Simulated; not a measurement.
# Charge state 0 of H_F in KZnF3 (Pm-3m)

Wanted: the geometry of H_F at charge 0 in KZnF3 (Pm-3m), and the states that it brings. We take a cell of 40 host atoms with 1 F taken out and 1 H put in.

Program: an electronic-structure code. Level of theory: plane-wave PAW DFT, PBE; relaxation and single points of a defect supercell. Results are calculated unless marked as measured.

### 1. The structure

The cell holds 40 atoms: 8 K, 8 Zn, 23 F and 1 H. Cell: a = 8.255 Å, b = 8.255 Å, c = 8.255 Å, α = 90.0°, β = 90.0°, γ = 90.0°. It derives from KZnF3 (space group Pm-3m). Nearest the centre at fractional (0.250, 0.500, 0.250): H14 at 0.00 Å, Zn2 at 2.06 Å, Zn12 at 2.06 Å, K31 at 2.92 Å, F23 at 2.92 Å, F33 at 2.92 Å, K16 at 2.92 Å, F15 at 2.92 Å.

Coordinates:

```xyz
40
Lattice="8.2551 0.0000 0.0000 0.0000 8.2551 0.0000 0.0000 0.0000 8.2551" Properties=species:S:1:pos:R:3 pbc="T T T"
K     0.0000    0.0000    0.0000
Zn    2.0638    2.0638    2.0638
F     0.0000    2.0638    2.0638
F     2.0638    0.0000    2.0638
F     2.0638    2.0638    0.0000
K     0.0000    0.0000    4.1275
Zn    2.0638    2.0638    6.1913
F     0.0000    2.0638    6.1913
F     2.0638    0.0000    6.1913
F     2.0638    2.0638    4.1275
K     0.0000    4.1275    0.0000
Zn    2.0638    6.1913    2.0638
F     0.0000    6.1913    2.0638
H     2.0638    4.1275    2.0638
F     2.0638    6.1913    0.0000
K     0.0000    4.1275    4.1275
Zn    2.0638    6.1913    6.1913
F     0.0000    6.1913    6.1913
F     2.0638    4.1275    6.1913
F     2.0638    6.1913    4.1275
K     4.1275    0.0000    0.0000
Zn    6.1913    2.0638    2.0638
F     4.1275    2.0638    2.0638
F     6.1913    0.0000    2.0638
F     6.1913    2.0638    0.0000
K     4.1275    0.0000    4.1275
Zn    6.1913    2.0638    6.1913
F     4.1275    2.0638    6.1913
F     6.1913    0.0000    6.1913
F     6.1913    2.0638    4.1275
K     4.1275    4.1275    0.0000
Zn    6.1913    6.1913    2.0638
F     4.1275    6.1913    2.0638
F     6.1913    4.1275    2.0638
F     6.1913    6.1913    0.0000
K     4.1275    4.1275    4.1275
Zn    6.1913    6.1913    6.1913
F     4.1275    6.1913    6.1913
F     6.1913    4.1275    6.1913
F     6.1913    6.1913    4.1275
```

Known beforehand: the electronic dielectric constant, 2.38, and the static one, 10.61, computed on the host (DFPT, PBE).

The cell's shortest repeat is 8.3 Å.

### 2. Relaxation, PBE

Each atom starts 0.03 Å or so off its site in a random direction: a symmetric start keeps its symmetry, and would miss off-centre moves and Jahn–Teller distortions. Forces are taken at one point at (¼, ¼, ¼).

q0.relax/input.yaml reads:

```yaml
crystal:
  lattice:
    - [4.12753451, 0.0, 0.0]
    - [0.0, 4.12753451, 0.0]
    - [0.0, 0.0, 4.12753451]
  atoms:
    - { symbol: K, position: [0.0, 0.0, 0.0] }
    - { symbol: Zn, position: [0.5, 0.5, 0.5] }
    - { symbol: F, position: [0.0, 0.5, 0.5] }
    - { symbol: F, position: [0.5, 0.0, 0.5] }
    - { symbol: F, position: [0.5, 0.5, 0.0] }
  supercell: [2, 2, 2]
  defects: [{ substitution: { at: 13, symbol: H } }]
basis:
  ecutwfc: 420
  xc_grid: 2
hamiltonian:
  xc: pbe
kpoints:
  mp_grid: { grid: [1, 1, 1], shift: [0.25, 0.25, 0.25] }
scf:
  occupations: { method: fixed }
  max_iter: 80
output:
  forces: true
  charged_corrections: { epsilon: 2.38, static_epsilon: 10.61 }
relax:
  f_tol: 0.02
  max_steps: 80
  random_displacement: { amplitude: 0.03, seed: 601 }
checkpoint:
  write: "../q0.relax.run"
  compress: false
  write_wavefunctions: true
  write_every: 100000
```

The run is started by

```sh
> dft run input.yaml --threads 2 --pin off --max-ram 3768MiB --backend cpu --events-out ev --progress --plain --runs-dir out
```

Numbers of over 12 decimals in the logs are rounded to 6 here.

Log:

```text
[... repeated set-up lines and file paths are left out, and long positions are rounded to six places ...]
Engine: dft, aarch64-unknown-linux-gnu
Pseudopotentials: kind: paw
Pseudopotential: K, paw, valence charge 9, recommended cutoff 420 eV (normal), K.paw
Pseudopotential: Zn, paw, valence charge 12, recommended cutoff 420 eV (normal), Zn.paw
Pseudopotential: F, paw, valence charge 7, recommended cutoff 420 eV (normal), F.paw
Pseudopotential: H, paw, valence charge 1, recommended cutoff 420 eV (normal), H.paw
Functional definition: PBE
  parameter kappa = 0.804
  parameter beta = 0.066725
  exchange = pbe_x(kappa = kappa, mu = beta*pi^2/3)
  correlation = pbe_c(beta = beta)
Crystal: 40 atoms, lattice volume = 562.551 Å³
Basis set: ecut = 420 eV, 11067 PW (Γ), exchange–correlation on 120×120×120 points (8 copies of the dense FFT grid, shifted against one another)
Bands: 205, of which v1, the nominal top of the filled ones, is band 165 counted from 1 (164 counted from 0)
Symmetry: 1 space group operations
k-points: 1
Non-local potential: K, projectors of the file, l = 0: 3, l = 1: 2, l = 2: 2
Non-local potential: Zn, projectors of the file, l = 0: 2, l = 1: 2, l = 2: 3, l = 3: 1
Non-local potential: F, projectors of the file, l = 0: 2, l = 1: 2, l = 2: 1
Non-local potential: H, projectors of the file, l = 0: 2, l = 1: 1
PAW form: soft (Blöchl's): semilocal exchange-correlation on the pseudo side does not see the compensation charge
PAW one-centre angular grid: K, 110 points (default); XC on 64 Gauss nodes
PAW one-centre angular grid: Zn, 590 points (default); XC on 64 Gauss nodes
PAW one-centre angular grid: F, 110 points (default); XC on 64 Gauss nodes
PAW one-centre angular grid: H, 110 points (default); XC on 64 Gauss nodes
Initial density: superposition of atomic densities (neutral atoms: chi_scale 0, normalization atom), corrected by the library's trained network
Initial wavefunctions: pseudopotential atomic-orbital guess
Functional: x = pbe(κ = 0.804, μ = 0.219515), c = pbe(β = 0.066725)
SCF iter   1: F=—  HF=-57496.364113 eV  |F-HF|=—  |Δ(HF+E_count)|=         —  Δρ=1.16e-3  dr2=4.78e-3  ethr=1.77e-3  ⟨swp⟩=5.0  Hψ=687  notcnv=0  defer=38
preconditioner: auto → Resta (q_TF=auto, 2.496 Å⁻¹)  ε∞=3.8  [insulator: Δε(μ)=3.856 eV  Ē_g=16.892 eV  n_scr=146 (ndim 8)  ℏωp=28.4 eV  f_vac=0.059  ε∞_Penn≈3.8]
SCF iter   2: F=—  HF=-57496.363689 eV  |F-HF|=—  |Δ(HF+E_count)|=   4.24e-4  Δρ=4.43e-4  dr2=8.25e-4  ethr=1.45e-6  ⟨swp⟩=2.0  Hψ=387  notcnv=0  defer=38
SCF iter   3: F=—  HF=-57496.364330 eV  |F-HF|=—  |Δ(HF+E_count)|=   6.41e-4  Δρ=2.39e-4  dr2=2.98e-4  ethr=2.50e-7  ⟨swp⟩=2.0  Hψ=308  notcnv=0  defer=38
SCF iter   4: F=—  HF=-57496.364422 eV  |F-HF|=—  |Δ(HF+E_count)|=   9.20e-5  Δρ=6.09e-5  dr2=4.07e-5  ethr=9.02e-8  ⟨swp⟩=2.0  Hψ=282  notcnv=0  defer=38
iter 5 did not close the SCF: its close was put off for the readings that it lacked (scf_convergence_deferred on its scf_iter line)
SCF iter   5: F=-57496.364425 eV  HF=-57496.364427 eV  |F-HF|=1.58e-6  |Δ(HF+E_count)|=   4.80e-6  Δρ=3.83e-5  dr2=9.66e-6  ethr=1.23e-8  ⟨swp⟩=2.0  Hψ=278  notcnv=0  defer=38
SCF iter   6: F=-57496.364427 eV  HF=-57496.364428 eV  |F-HF|=7.60e-7  |Δ(HF+E_count)|=   1.38e-6  Δρ=1.82e-5  dr2=1.16e-6  ethr=2.93e-9  ⟨swp⟩=2.0  Hψ=701  notcnv=0
SCF 1 converged in 6 iterations: F = -57496.364427 eV  dr2 = 1.16e-6
  greatest PAW one-centre occupation: 0.994 electrons in one spin orbital (limit 2), on the Zn atom at site 1 (counted from 0), in its partial waves of l = 2
relax step   1: F+E_penalty+E_count = -57496.36442743 eV  Δ(F+E_penalty+E_count) = +0.000e0 eV  max|allowed force component| = 7.142e-1 eV/Å  Δτ_max = 0.0000 Å  (6 SCF iters, dr2 threshold 1.00e-5 eV, accepted)
[... the SCF cycles and remarks between the steps are left out from here to the last step ...]
relax step   2: F+E_penalty+E_count = -57496.44038625 eV  Δ(F+E_penalty+E_count) = -7.596e-2 eV  max|allowed force component| = 7.136e-1 eV/Å  Δτ_max = 0.1175 Å  (6 SCF iters, dr2 threshold 3.19e-5 eV, accepted)
relax step   3: F+E_penalty+E_count = -57496.54714579 eV  Δ(F+E_penalty+E_count) = -1.068e-1 eV  max|allowed force component| = 2.539e-1 eV/Å  Δτ_max = 0.0833 Å  (6 SCF iters, dr2 threshold 3.18e-5 eV, accepted)
relax step   4: F+E_penalty+E_count = -57496.56456853 eV  Δ(F+E_penalty+E_count) = -1.742e-2 eV  max|allowed force component| = 5.394e-2 eV/Å  Δτ_max = 0.0683 Å  (7 SCF iters, dr2 threshold 8.16e-6 eV, accepted)
relax step   5: F+E_penalty+E_count = -57496.56490062 eV  Δ(F+E_penalty+E_count) = -3.321e-4 eV  max|allowed force component| = 1.292e-2 eV/Å  Δτ_max = 0.0091 Å  (7 SCF iters, accepted)
relax step   6: F+E_penalty+E_count = -57496.56495799 eV  Δ(F+E_penalty+E_count) = -5.738e-5 eV  max|allowed force component| = 1.429e-2 eV/Å  Δτ_max = 0.0027 Å  (6 SCF iters, accepted)
relax step   7: F+E_penalty+E_count = -57496.56502502 eV  Δ(F+E_penalty+E_count) = -6.703e-5 eV  max|allowed force component| = 1.463e-2 eV/Å  Δτ_max = 0.0025 Å  (5 SCF iters, accepted)
relax step   8: F+E_penalty+E_count = -57496.56557093 eV  Δ(F+E_penalty+E_count) = -5.459e-4 eV  max|allowed force component| = 2.414e-2 eV/Å  Δτ_max = 0.0224 Å  (7 SCF iters, accepted)
relax step   9: F+E_penalty+E_count = -57496.56499911 eV  Δ(F+E_penalty+E_count) = +5.718e-4 eV  max|allowed force component| = 4.263e-2 eV/Å  Δτ_max = 0.0617 Å  (7 SCF iters, dr2 threshold 5.83e-7 eV, rejected (line search))
relax step  10: F+E_penalty+E_count = -57496.56677448 eV  Δ(F+E_penalty+E_count) = -1.204e-3 eV  max|allowed force component| = 4.113e-2 eV/Å  Δτ_max = 0.0308 Å  (8 SCF iters, accepted)
relax step  11: F+E_penalty+E_count = -57496.55727753 eV  Δ(F+E_penalty+E_count) = +9.497e-3 eV  max|allowed force component| = 2.420e-1 eV/Å  Δτ_max = 0.0975 Å  (7 SCF iters, dr2 threshold 1.69e-6 eV, rejected (line search))
relax step  12: F+E_penalty+E_count = -57496.57133852 eV  Δ(F+E_penalty+E_count) = -4.564e-3 eV  max|allowed force component| = 2.308e-2 eV/Å  Δτ_max = 0.0488 Å  (9 SCF iters, accepted)
relax step  13: F+E_penalty+E_count = -57496.57213931 eV  Δ(F+E_penalty+E_count) = -8.008e-4 eV  max|allowed force component| = 8.028e-2 eV/Å  Δτ_max = 0.0493 Å  (8 SCF iters, accepted)
relax step  14: F+E_penalty+E_count = -57496.57091079 eV  Δ(F+E_penalty+E_count) = +1.229e-3 eV  max|allowed force component| = 6.765e-2 eV/Å  Δτ_max = 0.0334 Å  (7 SCF iters, dr2 threshold 2.03e-6 eV, rejected (line search))
SCF iter   1: F=—  HF=-57496.579332 eV  |F-HF|=—  |Δ(HF+E_count)|=         —  Δρ=2.26e-3  dr2=1.44e-2  ethr=3.53e-5  ⟨swp⟩=5.0  Hψ=422  notcnv=0  defer=38
SCF iter   2: F=—  HF=-57496.573892 eV  |F-HF|=—  |Δ(HF+E_count)|=   5.44e-3  Δρ=1.02e-3  dr2=2.79e-3  ethr=4.37e-6  ⟨swp⟩=2.0  Hψ=339  notcnv=0  defer=38
SCF iter   3: F=—  HF=-57496.572859 eV  |F-HF|=—  |Δ(HF+E_count)|=   1.03e-3  Δρ=2.05e-4  dr2=1.76e-4  ethr=8.44e-7  ⟨swp⟩=2.0  Hψ=310  notcnv=0  defer=38
SCF iter   4: F=—  HF=-57496.572818 eV  |F-HF|=—  |Δ(HF+E_count)|=   4.14e-5  Δρ=8.52e-5  dr2=3.35e-5  ethr=5.34e-8  ⟨swp⟩=2.0  Hψ=308  notcnv=0  defer=33
SCF iter   5: F=—  HF=-57496.573440 eV  |F-HF|=—  |Δ(HF+E_count)|=   6.22e-4  Δρ=4.43e-5  dr2=8.42e-6  ethr=1.01e-8  ⟨swp⟩=2.0  Hψ=330  notcnv=0  defer=32
SCF iter   6: F=—  HF=-57496.573439 eV  |F-HF|=—  |Δ(HF+E_count)|=   7.65e-7  Δρ=1.57e-5  dr2=1.49e-6  ethr=2.55e-9  ⟨swp⟩=2.0  Hψ=308  notcnv=0  defer=32
SCF iter   7: F=—  HF=-57496.573439 eV  |F-HF|=—  |Δ(HF+E_count)|=   2.20e-7  Δρ=4.09e-6  dr2=2.08e-7  ethr=4.53e-10  ⟨swp⟩=2.0  Hψ=308  notcnv=0  defer=32
SCF iter   8: F=-57496.573439 eV  HF=-57496.573439 eV  |F-HF|=2.61e-8  |Δ(HF+E_count)|=   3.50e-8  Δρ=2.54e-6  dr2=2.32e-8  ethr=3.03e-11  ⟨swp⟩=4.0  Hψ=540  notcnv=0
SCF 15 converged in 8 iterations: F = -57496.573439 eV  dr2 = 2.32e-8
relax step  15: F+E_penalty+E_count = -57496.57343891 eV  Δ(F+E_penalty+E_count) = -1.300e-3 eV  max|allowed force component| = 6.442e-3 eV/Å  Δτ_max = 0.0150 Å  (8 SCF iters, accepted)
NSCF: frozen V_eff on 1 k-points
the band table was solved once a step of the walk had ended and its energy, with any forces and stress, was formed, with the checks that follow a solve (915 applications of the Hamiltonian). They found nothing against the state; [...]
SCF converged after 8 iterations
Free energy (F): -57496.573439 eV
Harris-Foulkes:  -57496.573439 eV  (|F-HF|=2.61e-8)
Internal energy: -57496.573439 eV  (E = F + TS)
E sigma→0 (E₀):  -57496.573439 eV
Fermi energy:    3.566262 eV
--- Per-component energies (eV) ---
  E_band       = -1385.253225
  E_kinetic    = 7841.399102
  E_local      = -32768.180033  (includes V_loc(G=0)·N_el)
  E_nonlocal   = 6780.458235
  E_hartree    = 12945.898244
  E_xc         = -4012.979425
  E_vxc        = -4086.340739  (∫ρ·V_xc dr)
  E_paw        = -25559.471090  (= ΣΔE_a)
  E_vpaw       = -5044.411228  (= ΣTr[D̂ρ^β])
  E_aug_tail   = 0.043317  (compensation charges beyond the density's cutoff)
  E_ewald      = -22723.741787
  E_smearing   = -0.000000  (= −TS)
  E_closure    = -0.000000  (closes the sum)
  Σ components = -57496.573439   (vs F -57496.573439, Δ=0.00e0)
--- Forces (eV/Å), atoms counted from 1 ---
  atom   1  K      0.00063962     0.00035746     0.00057844
  atom   2  Zn     0.00006669    -0.00501393    -0.00045213
  atom   3  F      0.00027660     0.00012461     0.00006178
  atom   4  F      0.00025163    -0.00644284    -0.00034480
  atom   5  F     -0.00038617     0.00035620     0.00085615
  atom   6  K      0.00081725     0.00030645    -0.00044662
  atom   7  Zn     0.00079013     0.00028671    -0.00042267
  atom   8  F     -0.00007815    -0.00022367    -0.00032963
  atom   9  F      0.00008455     0.00022740     0.00010897
  atom  10  F      0.00030140    -0.00014525     0.00045707
  atom  11  K      0.00057489    -0.00035692     0.00061179
  atom  12  Zn    -0.00025504     0.00422836     0.00006997
  atom  13  F     -0.00171438     0.00165170     0.00012880
  atom  14  H     -0.00010218     0.00146612    -0.00013445
  atom  15  F      0.00010521     0.00110973    -0.00108792
  atom  16  K      0.00091315    -0.00033716    -0.00067955
  atom  17  Zn    -0.00000977    -0.00025178    -0.00001559
  atom  18  F     -0.00022976     0.00008450    -0.00031235
  atom  19  F     -0.00012881     0.00018065    -0.00022481
  atom  20  F      0.00025641     0.00155997     0.00096993
  atom  21  K     -0.00043138     0.00061867     0.00027245
  atom  22  Zn    -0.00034718     0.00086560    -0.00018082
  atom  23  F     -0.00032886     0.00042745    -0.00030008
  atom  24  F      0.00013919    -0.00071903    -0.00010852
  atom  25  F      0.00037271     0.00044693     0.00002045
  atom  26  K     -0.00061487     0.00030117    -0.00029291
  atom  27  Zn    -0.00063416    -0.00068398     0.00033807
  atom  28  F     -0.00033325     0.00021712     0.00017712
  atom  29  F     -0.00011179     0.00049049     0.00013252
  atom  30  F     -0.00007076    -0.00004842    -0.00051815
  atom  31  K     -0.00066954    -0.00078757     0.00058629
  atom  32  Zn     0.00057611     0.00004935    -0.00063221
  atom  33  F      0.00046080     0.00132519    -0.00025185
  atom  34  F      0.00000394    -0.00091809     0.00018718
  atom  35  F      0.00026026    -0.00011517     0.00056207
  atom  36  K     -0.00074343    -0.00021591    -0.00031037
  atom  37  Zn     0.00017307     0.00016450     0.00031342
  atom  38  F     -0.00034390    -0.00036138     0.00023697
  atom  39  F      0.00039725    -0.00049356    -0.00008613
  atom  40  F      0.00007325     0.00024315     0.00045947
  max |Σ_I F_I| component: 2.52e-5 eV/Å
--- Band table (eV) ---
  k-point 0: bands = ["-23.6117", "-23.6017", "-23.6007", "-23.5927", [... 197 left out ...] "14.4384", "14.4395", "14.4630", "14.4854"]
--- Relaxed structure (15 steps of the walk, 12 accepted, 0 SCFs on fresh bases) ---
  F+E_penalty+E_count = -57496.57343891 eV   max|allowed force component| = 6.442e-3 eV/Å
  atoms:
    - { symbol: K, position: [0.007666, 0.001124, 0.007602] }
    - { symbol: Zn, position: [0.250208, 0.292322, 0.250140] }
    - { symbol: F, position: [0.002934, 0.254752, 0.250049] }
    - { symbol: F, position: [0.250205, -0.016480, 0.250267] }
    - { symbol: F, position: [0.250440, 0.254638, 0.002881] }
    - { symbol: K, position: [0.007584, 0.001051, 0.492747] }
    - { symbol: Zn, position: [0.250232, 0.250413, 0.750135] }
    - { symbol: F, position: [0.000547, 0.250453, 0.750383] }
    - { symbol: F, position: [0.250040, 0.000703, 0.749970] }
    - { symbol: F, position: [0.250043, 0.254859, 0.497466] }
    - { symbol: K, position: [-0.007368, 0.501501, -0.007401] }
    - { symbol: Zn, position: [0.250192, 0.734895, 0.250133] }
    - { symbol: F, position: [-0.002088, 0.740159, 0.250040] }
    - { symbol: H, position: [0.250180, 0.506268, 0.250036] }
    - { symbol: F, position: [0.250350, 0.740294, -0.002152] }
    - { symbol: K, position: [-0.007265, 0.501508, 0.507655] }
    - { symbol: Zn, position: [0.250205, 0.748848, 0.750145] }
    - { symbol: F, position: [-0.000193, 0.749956, 0.750248] }
    - { symbol: F, position: [0.250424, 0.498002, 0.750316] }
    - { symbol: F, position: [0.250002, 0.739895, 0.502448] }
    - { symbol: K, position: [0.492801, 0.001031, 0.007585] }
    - { symbol: Zn, position: [0.750190, 0.250412, 0.250167] }
    - { symbol: F, position: [0.497537, 0.254739, 0.250317] }
    - { symbol: F, position: [0.750134, 0.000715, 0.250250] }
    - { symbol: F, position: [0.750103, 0.250128, 0.000467] }
    - { symbol: K, position: [0.492776, 0.000916, 0.492729] }
    - { symbol: Zn, position: [0.750241, 0.247003, 0.750163] }
    - { symbol: F, position: [0.499938, 0.250046, 0.750036] }
    - { symbol: F, position: [0.750447, 0.000864, 0.749984] }
    - { symbol: F, position: [0.750421, 0.250355, 0.499868] }
    - { symbol: K, position: [0.507697, 0.501541, -0.007329] }
    - { symbol: Zn, position: [0.750207, 0.748849, 0.250133] }
    - { symbol: F, position: [0.502512, 0.740028, 0.250187] }
    - { symbol: F, position: [0.750241, 0.498015, 0.250018] }
    - { symbol: F, position: [0.750051, 0.750258, -0.000281] }
    - { symbol: K, position: [0.507772, 0.501547, 0.507686] }
    - { symbol: Zn, position: [0.750205, 0.754174, 0.750119] }
    - { symbol: F, position: [0.500609, 0.750301, 0.749960] }
    - { symbol: F, position: [0.750065, 0.499815, 0.750246] }
    - { symbol: F, position: [0.750275, 0.749985, 0.500516] }
```

It took 1.9 min on 2 threads of Arm Neoverse V2, shared host; peak memory 0.97 GiB.

The steps of the relaxation:

```
step  energy less that of the first step (eV)  largest force component (eV/Å)
   1                                   0.0000                          0.7142
   2                                  -0.0760                          0.7136
   3                                  -0.1827                          0.2539
   4                                  -0.2001                          0.0539
   5                                  -0.2005                          0.0129
   6                                  -0.2005                          0.0143
   7                                  -0.2006                          0.0146
   8                                  -0.2011                          0.0241
   9                                  -0.2006                          0.0426
  10                                  -0.2023                          0.0411
  11                                  -0.1929                          0.2420
  12                                  -0.2069                          0.0231
  13                                  -0.2077                          0.0803
  14                                  -0.2065                          0.0677
  15                                  -0.2090                          0.0064
```

Relaxation steps 9, 11, 14 were tried and not accepted.

The atoms that moved most (Å, from the sites as typed, ahead of the random displacement, the mean shift of all atoms taken out):

```
atom      dx      dy      dz  length
 Zn2   0.000   0.348   0.000   0.348
  F4   0.000  -0.137   0.001   0.137
Zn12   0.000  -0.126   0.000   0.126
 K11  -0.063   0.011  -0.062   0.089
 K36   0.062   0.012   0.062   0.089
 K16  -0.062   0.011   0.062   0.088
 K31   0.062   0.012  -0.062   0.088
  K1   0.062   0.008   0.062   0.087
```

The relaxed structure:

```xyz
40
Lattice="8.2551 0.0000 0.0000 0.0000 8.2551 0.0000 0.0000 0.0000 8.2551" Properties=species:S:1:pos:R:3 pbc="T T T"
K     0.0633    0.0093    0.0628
Zn    2.0655    2.4131    2.0649
F     0.0242    2.1030    2.0642
F     2.0655   -0.1360    2.0660
F     2.0674    2.1021    0.0238
K     0.0626    0.0087    4.0677
Zn    2.0657    2.0672    6.1924
F     0.0045    2.0675    6.1945
F     2.0641    0.0058    6.1911
F     2.0641    2.1039    4.1066
K    -0.0608    4.1399   -0.0611
Zn    2.0654    6.0666    2.0649
F    -0.0172    6.1101    2.0641
H     2.0653    4.1793    2.0641
F     2.0667    6.1112   -0.0178
K    -0.0600    4.1400    4.1907
Zn    2.0655    6.1818    6.1925
F    -0.0016    6.1909    6.1934
F     2.0673    4.1110    6.1939
F     2.0638    6.1079    4.1477
K     4.0681    0.0085    0.0626
Zn    6.1929    2.0672    2.0651
F     4.1072    2.1029    2.0664
F     6.1924    0.0059    2.0658
F     6.1921    2.0648    0.0039
K     4.0679    0.0076    4.0675
Zn    6.1933    2.0390    6.1926
F     4.1270    2.0641    6.1916
F     6.1950    0.0071    6.1912
F     6.1948    2.0667    4.1264
K     4.1911    4.1403   -0.0605
Zn    6.1930    6.1818    2.0649
F     4.1483    6.1090    2.0653
F     6.1933    4.1111    2.0639
F     6.1917    6.1934   -0.0023
K     4.1917    4.1403    4.1910
Zn    6.1930    6.2258    6.1923
F     4.1326    6.1938    6.1910
F     6.1918    4.1260    6.1933
F     6.1936    6.1912    4.1318
```

The largest force component ends at 0.0064 eV/Å, within the tolerance of 0.02 eV/Å. The energy fell by 0.21 eV, counted from the randomly displaced start.

Neighbours of H14 at the end:

```
atom  distance (Å)
 Zn2         1.766
Zn12         1.887
 F20         2.839
 F33         2.839
 F13         2.840
 F15         2.840
  F3         2.911
  F5         2.912
 F10         2.912
 F23         2.912
```

(Continued in part 2 of 2.)

[Logs are printed without paths, hosts, clocks, repeated set-up lines and the standing remarks that a program may print on its own settings, such as how far it seeks lower states.]

[Hosts, paths, dates, database ids (printed as entryN), source tags and the programs' standing remarks are cut or masked in the printed files.]

[A defect's name tells the site on which it was built; relaxed atoms can leave that site.]

[For some hosts the program warned that the k-mesh of the response run may be too coarse for force constants and the static dielectric constant; such warnings are not shown here.]
